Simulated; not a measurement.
**Moving the knobs of a GW run on ZrSe2 (P-3m1)**

Aim: change settings of a G0W0 run on ZrSe2 (P-3m1) and see what moves.

Calculated with an electronic-structure code; G0W0 on PBE, plane waves, PAW; PAW set soft_1.

## (1) Set-up

The structure is trigonal, space group P-3m1 (No. 164). The conventional cell has a = 3.766 Å, b = 3.766 Å, c = 6.150 Å, α = 90.00°, β = 90.00°, γ = 120.00°. Nearest to Zr lie 6 Se at 2.69 Å. Se has 3 Zr at 2.69 Å nearest. Farther neighbours and most contacts between anions are not listed.

Geometry: measured lattice cell, ions relaxed with PBE; the structure entry is the Materials Project's. The runs that relaxed it are not among those shown.

## (2) The base run: 6×6×4 mesh, 79 empty bands, screening to 60 eV, PAW set soft_1 files

Now the one-shot GW correction: screening in the RPA, then the self-energy of the levels asked for. This step takes PAW set soft_1 files.

Contents of input.yaml:

```yaml
crystal:
  lattice:
    - [3.766, 0.0, 0.0]
    - [-1.883, 3.261452, 0.0]
    - [0.0, 0.0, 6.15]
  atoms:
    - { symbol: Zr, position: [0.0, 0.0, 0.0] }
    - { symbol: Se, position: [0.6666666667, 0.3333333333, 0.7419461872] }
    - { symbol: Se, position: [0.3333333333, 0.6666666667, 0.2580538128] }
kpoints:
  mp_grid: { grid: [6, 6, 4] }
hamiltonian:
  xc: pbe
  pseudopotentials: { kind: paw, paw: { folder: soft_1 } }
scf:
  occupations: { method: fixed }
gw:
  n_empty_bands: 79
  ecut_chi: 60
  qp_bands: [v2, c2]
  qp_kpoints: band_edges
  screening: { model: contour_deformation }
```

Run with:

```console
$ dft run input.yaml --threads 3 --pin off --max-ram 92160MiB --backend cuda --events-out ev --progress --plain --runs-dir out --devices 1 --max-vram 13GiB
```

Numbers of over 12 decimals in the logs are rounded to 6 here.

The program printed:

```text
GPUs: using 1 of 1 available (devices: 1).
Engine: dft, x86_64-unknown-linux-gnu
Pseudopotentials: kind: paw
Pseudopotential: Zr, paw, valence charge 12, recommended cutoff 420 eV (normal), soft_1/Zr.paw
Pseudopotential: Se, paw, valence charge 16, recommended cutoff 420 eV (normal), soft_1/Se.paw
Functional definition: PBE
  parameter kappa = 0.804
  parameter beta = 0.066725
  exchange = pbe_x(kappa = kappa, mu = beta*pi^2/3)
  correlation = pbe_c(beta = beta)
device memory: the entry about to start is reckoned to put 0.8 GiB on a device that reports 30.6 GiB free (of which the cap on the GPU budget leaves the run 13.0 GiB)
GPU FFT provider: cuFFT
GPU libraries: cuBLAS 13.8.2, cuFFT 12.4.0, cuSOLVER 12.3.4
Crystal: 3 atoms, lattice volume = 75.538 Å³
Basis set: ecut = 420 eV, 1473 PW (Γ)
Bands: 27, of which v1, the nominal top of the filled ones, is band 22 counted from 1 (21 counted from 0)
Symmetry: 12 space group operations
Space group: P-3m1 (ITA 164), of the structure as read, at distance tolerance 4.2e-5 Å
k-points: 24 of 144
Non-local potential: Zr, projectors of the file, l = 0: 3, l = 1: 2, l = 2: 2, l = 3: 1
Non-local potential: Se, projectors of the file, l = 0: 2, l = 1: 2, l = 2: 3, l = 3: 1
PAW form: soft (Blöchl's): semilocal exchange-correlation on the pseudo side does not see the compensation charge
PAW one-centre angular grid: Zr, 590 points (default); XC on 64 Gauss nodes
PAW one-centre angular grid: Se, 590 points (default); XC on 64 Gauss nodes
Initial density: superposition of atomic densities (chi_scale 0.1, normalization cell, long waves kept (reshape's long-wave potential 0.07 eV rms))
Initial wavefunctions: pseudopotential atomic-orbital guess
GPU buffer pool allocated for 32805 grid points (all kernels)
GPU transforms: local potential and band sums: pruned to the plane-wave sphere, on 25×25×45
Functional: x = pbe(κ = 0.804, μ = 0.219515), c = pbe(β = 0.066725)
SCF iter   1: F=—  HF=-15129.163883 eV  |F-HF|=—  |Δ(HF+E_count)|=         —  Δρ=8.51e-2  dr2=2.20e1  ethr=3.10e-3  ⟨swp⟩=4.5  Hψ=2233  notcnv=0  defer=55
preconditioner: auto → Resta (q_TF=auto, 2.493 Å⁻¹)  ε∞=7.1  [insulator: Δε(μ)=0.000 eV  Ē_g=6.896 eV  n_scr=22 (ndim 8)  ℏωp=17.1 eV  f_vac=0.019  ε∞_Penn≈7.1]
SCF iter   2: F=—  HF=-15126.386191 eV  |F-HF|=—  |Δ(HF+E_count)|=    2.78e0  Δρ=3.13e-2  dr2=9.68e-1  ethr=3.10e-3  ⟨swp⟩=3.1  Hψ=1525  notcnv=0  defer=63
SCF iter   3: F=—  HF=-15126.141412 eV  |F-HF|=—  |Δ(HF+E_count)|=   2.45e-1  Δρ=1.77e-2  dr2=3.44e-1  ethr=2.20e-3  ⟨swp⟩=2.5  Hψ=1147  notcnv=0  defer=66
SCF iter   4: F=—  HF=-15126.066436 eV  |F-HF|=—  |Δ(HF+E_count)|=   7.50e-2  Δρ=3.74e-3  dr2=3.11e-2  ethr=7.83e-4  ⟨swp⟩=2.0  Hψ=868  notcnv=0  defer=61
[...]
E_xc         = -326.082681
  E_vxc        = -365.027908  (∫ρ·V_xc dr)
  E_paw        = -7223.317812  (= ΣΔE_a)
  E_vpaw       = -469.640781  (= ΣTr[D̂ρ^β])
  E_aug_tail   = -0.000795  (compensation charges beyond the density's cutoff)
  E_ewald      = -4405.941730
  E_smearing   = -0.000000  (= −TS)
  E_closure    = 0.000000  (closes the sum)
  Σ components = -15126.060735   (vs F -15126.060735, Δ=0.00e0)
--- Band table (eV; the first three rows and the last of 24) ---
  k-point 0: bands = [... 18 lower, 6.1827, 8.8047, 8.8047, 8.8372, 9.8656, 9.8656, 10.2250, 12.9710, ... 1 higher]
  k-point 1: bands = [... 18 lower, 6.2120, 7.7274, 8.6989, 8.6989, 9.8502, 9.8502, 10.5619, 13.1924, ... 1 higher]
  k-point 2: bands = [... 18 lower, 6.2429, 6.5615, 8.5971, 8.5971, 9.8341, 9.8341, 10.6772, 13.4271, ... 1 higher]
  k-point 23: bands = [... 18 lower, 5.4612, 6.3041, 6.7447, 6.7447, 10.6513, 10.9213, 10.9213, 13.7282, ... 1 higher]
--- G₀W₀: contour deformation, 8 samples at zero and on the imaginary axis and 1 off it, 144 q-points, 79 empty bands' worth ---
  eigenvalues of the whole cell's RPA ε∞ on this k-mesh (on a slab, of 1 + 4πα/V) = 8.1964, 23.3847, 23.3847; static W/v taken at q = 0 is 0.049689
  bands read: the sum over 101 bands ends inside a degenerate multiplet in 1 slot, whose members it reads at an even weight; the widest, k=2: bands 101 to 102 (counted from 1) at 1/2 each
  gw.qp_kpoints: band_edges: 16 of 24 stored k-points solved, in 1 pass; an edge of the gap read off the rows below is read off those points alone
    valence top: of the k-points left out ik 14 came nearest to being solved in a further pass, in band 22 (counted from 1, as in the quasiparticle table): it holds the edge there only if its correction is more favourable than any solved in that band by at least 0.824 eV; those differ by 0.150 eV
    conduction bottom: of the k-points left out ik 5 came nearest to being solved in a further pass, in band 23 (counted from 1, as in the quasiparticle table): it holds the edge there only if its correction is more favourable than any solved in that band by at least 0.765 eV; those differ by 0.154 eV
    ik  band        ε_KS         Σx   Σc(E_QP)       V_xc       Z   E_QP_lin       E_QP  E_QP is
     0    21      8.8047   -17.5091     1.6926   -15.7767  0.7458     8.7649     8.7649  root
     0    22      8.8372   -17.4263     1.7469   -15.6339  0.7435     8.7916     8.7917  root
     0    23      9.8656   -10.5772    -4.7444   -15.9743  0.7214    10.5363    10.5183  root
     0    24      9.8656   -10.5772    -4.7444   -15.9743  0.7214    10.5363    10.5183  root
     1    21      8.6989   -17.4485     1.7348   -15.6628  0.7447     8.6479     8.6480  root
     1    22      8.6989   -17.4485     1.7348   -15.6628  0.7447     8.6479     8.6480  root
     1    23      9.8502   -10.5432    -4.7352   -15.9272  0.7220    10.5167    10.4989  root
     1    24      9.8502   -10.5432    -4.7352   -15.9272  0.7220    10.5167    10.4989  root
[...]
23    21      6.7447   -17.8330     2.4807   -15.3171  0.7005     6.7094     6.7095  root
    23    22      6.7447   -17.8330     2.4807   -15.3171  0.7005     6.7094     6.7095  root
    23    23     10.6513   -10.1284    -5.4355   -16.2092  0.7023    11.3180    11.2966  root
    23    24     10.9213   -10.1288    -5.1900   -15.9232  0.7000    11.5417    11.5257  root
[key lines of the parts left out:]
SCF converged after 10 iterations
Free energy (F): -15126.060735 eV
Fermi energy:    8.837168 eV
```

The job ended after 22 s (1 × NVIDIA H100 80GB HBM3 (shared by 6 runs) with 3 threads of AMD EPYC 7R13 (Zen 3), shared host; peak memory 1.1 GiB; 30 s of CPU time).

In the SCF lines HF is the Harris–Foulkes energy and dr2 the Hartree energy of the density residual, in eV; the loop may stop once dr2 is under the threshold and the program's other checks hold. Hψ counts applications of the Hamiltonian.

Numbers from this step:

```yaml
bands_summed: 101
rpa_eps_infinity_on_this_mesh_eigenvalues: 8.196, 23.38, 23.38
plane_waves_in_the_screening_matrix: 85
q_points_in_the_mesh: 144
g0w0_gap_on_the_mesh: 0.7442 eV
k_of_the_valence_top: 0, 0, 0
k_of_the_conduction_bottom: 0, -0.5, -0.5
starting_gap_on_the_mesh: 0.1989 eV
z_at_the_valence_top: 0.7435
z_at_the_conduction_bottom: 0.7373
least_direct_g0w0_gap_on_the_computed_points: 1.727 eV
```

The gap on the mesh goes from 0.20 eV to 0.74 eV, a correction of +0.55 eV. Between the two edge states, bare exchange in place of the xc potential would open the gap by 6.30 eV, and correlation takes back 5.76 eV.

## (3) Variant: static remainder

This step: G0W0 on PBE, plane waves, norm-conserving pseudopotentials.

input.yaml, the sections that differ from step 2:

```yaml
kpoints:
  mp_grid: { grid: [6, 6, 2] }
hamiltonian:
  xc: pbe
  pseudopotentials: { kind: nc }
gw:
  n_empty_bands: 79
  ecut_chi: 100
  qp_bands: [v2, c2]
  qp_kpoints: band_edges
  screening: { model: contour_deformation }
  static_remainder: true
# crystal, scf: as in step 2
```

The program printed:

```text
Warning: gw takes pair_densities: pseudo, which can misplace gaps by tens of per cent, since gw.static_remainder lacks the terms of the atoms
GPUs: using 1 of 1 available (devices: 1).
[...]
GPU FFT provider: cuFFT
GPU libraries: cuBLAS 13.8.2, cuFFT 12.4.0, cuSOLVER 12.3.4
Crystal: 3 atoms, lattice volume = 75.538 Å³
Basis set: ecut = 1170.089609 eV, 6827 PW (Γ)
Bands: 27, of which v1, the nominal top of the filled ones, is band 22 counted from 1 (21 counted from 0)
[... 1 set-up line as in the run before ...]
[...]
k-points: 14 of 72
[...]
GPU buffer pool allocated for 145800 grid points (all kernels)
[...]
SCF iter   1: F=—  HF=-7982.862562 eV  |F-HF|=—  |Δ(HF+E_count)|=         —  Δρ=9.73e-2  dr2=2.72e1  ethr=3.10e-3  ⟨swp⟩=5.4  Hψ=1568  notcnv=0  defer=38
[...]
SCF iter   9: F=-7979.152965 eV  HF=-7979.152965 eV  |F-HF|=1.84e-8  |Δ(HF+E_count)|=   7.38e-7  Δρ=4.00e-6  dr2=1.43e-8  ethr=2.27e-10  ⟨swp⟩=13.6  Hψ=1938  notcnv=0
SCF 1 converged in 9 iterations: F = -7979.152965 eV  dr2 = 1.43e-8
[...]
NSCF: frozen V_eff on 14 k-points, pencils in batches of 32, up to order 108
[...]
NSCF: frozen V_eff on 14 k-points
G₀W₀ screening: q 1/14
[... further progress lines ...]
SCF converged after 9 iterations
Free energy (F): -7979.152965 eV
[...]
Internal energy: -7979.152965 eV  (E = F + TS)
E sigma→0 (E₀):  -7979.152965 eV
Fermi energy:    9.518279 eV
[...]
--- Band table (eV; the first three rows and the last of 14) ---
  k-point 0: bands = [... 18 lower, 6.8548, 9.4777, 9.4777, 9.5183, 10.5334, 10.5334, 10.8959, 13.6436, ... 1 higher]
  k-point 1: bands = [... 18 lower, 6.9147, 7.2334, 9.2705, 9.2705, 10.5020, 10.5020, 11.3538, 14.0990, ... 1 higher]
  k-point 2: bands = [... 18 lower, 6.9778, 7.7654, 8.7516, 9.2724, 10.4636, 11.2523, 11.3381, 13.3717, ... 1 higher]
  k-point 13: bands = [... 18 lower, 6.1346, 6.9794, 7.4287, 7.4287, 11.3193, 11.5903, 11.5903, 14.3974, ... 1 higher]
[...]
static-remainder magnitude (band-truncation diagnostic): 0.9395 eV
[...]
`?` marks the rows in doubt; gw_qp.tsv's column doubts and the gw_qp event give each row's grounds
[...]
0    21      9.4777   -17.2750     1.9025   -14.2510  0.7418     8.3103     8.3562  root
     0    22      9.5183   -17.3470     2.0928   -14.1427  0.7350     8.3568     8.4068  root
     0    23     10.5334    -8.7338    -5.0389   -14.0037  0.7176    10.7662    10.7644  root
     0    24     10.5334    -8.7338    -5.0389   -14.0037  0.7176    10.7662    10.7644  root
     1    21      9.2705   -17.1797     1.9936   -14.0746  0.7389     8.1112     8.1590  root
     1    22      9.2705   -17.1797     1.9936   -14.0746  0.7389     8.1112     8.1590  root
     1    23     10.5020    -8.6720    -5.0295   -13.9304  0.7187    10.7323    10.7309  root
     1    24     10.5020    -8.6720    -5.0295   -13.9304  0.7187    10.7323    10.7309  root
[...]
7    21      8.5111   -17.1232     2.3877   -13.6848  0.7262     7.4104     7.4604  root ?
     7    22      8.5111   -17.1232     2.3877   -13.6848  0.7262     7.4104     7.4604  root ?
[...]
13    21      7.4287   -17.3110     2.6473   -13.8655  0.6969     6.5969     6.6304  root
    13    22      7.4287   -17.3110     2.6473   -13.8655  0.6969     6.5969     6.6304  root
    13    23     11.3193    -8.1784    -5.7377   -14.1183  0.6993    11.5231    11.5215  root
    13    24     11.5903    -8.3948    -5.4582   -13.9263  0.6943    11.6638    11.6637  root
```

It took 19 s on 1 × NVIDIA H100 80GB HBM3 (shared by 6 runs) with 3 threads; peak memory 1.2 GiB.

Against the base:

| setting | base | variant |
| --- | --- | --- |
| files | PAW set soft_1 | norm-conserving |
| mesh | 6×6×4 | 6×6×2 |
| screening cutoff (eV) | 60 | 100 |
| static remainder | - | true |

| quantity | variant | base |
| --- | --- | --- |
| starting gap on the mesh | 0.189 | 0.199 |
| G0W0 gap on the mesh | 1.384 | 0.744 |
| least direct G0W0 gap on the computed points | 2.330 | 1.727 |
| Z at the valence top | 0.735 | 0.743 |
| Z at the conduction bottom | 0.733 | 0.737 |

## (4) Outcome

- base: 0.74 eV, 22 s
- static remainder: 1.38 eV, 19 s

Static remainder: the gap moves by +0.64 eV (the plane-wave cutoff goes from 420 to 1170.09 eV); such settings are too crude to quote. The variant differs from the base in files, mesh, screening cutoff and static remainder together, so the change can't be laid to one of them. This option needs pseudo pair densities, which the log warns can misplace gaps. All runs here use a coarse mesh and modest cutoffs; they test settings and are not final values. The 6×6×4 mesh is coarse for this cell (its supercell is 23 Å along the shortest edge). The RPA ε∞ on it, from the PBE start, is 8.20 and 23.38; such meshes misread the long-range screening, most where the gap is narrow. The many-body steps are scalar-relativistic: spin-orbit coupling is not in them.

[Paths, hosts, dates, memory and timing lines, banners, echoed tables and standing remarks are left out of the program output.]

[Logs are printed without paths, hosts, clocks, repeated set-up lines and the standing remarks that a program may print on its own settings, such as how far it seeks lower states.]

[Runs of the session that timed out or met a known fault of the program may be left out.]

[Cells called generated may have been cut or substituted from an entry of the Crystallography Open Database or the Materials Project.]

[Hosts, paths, dates, database ids (printed as entryN), source tags and the programs' standing remarks are cut or masked in the printed files.]
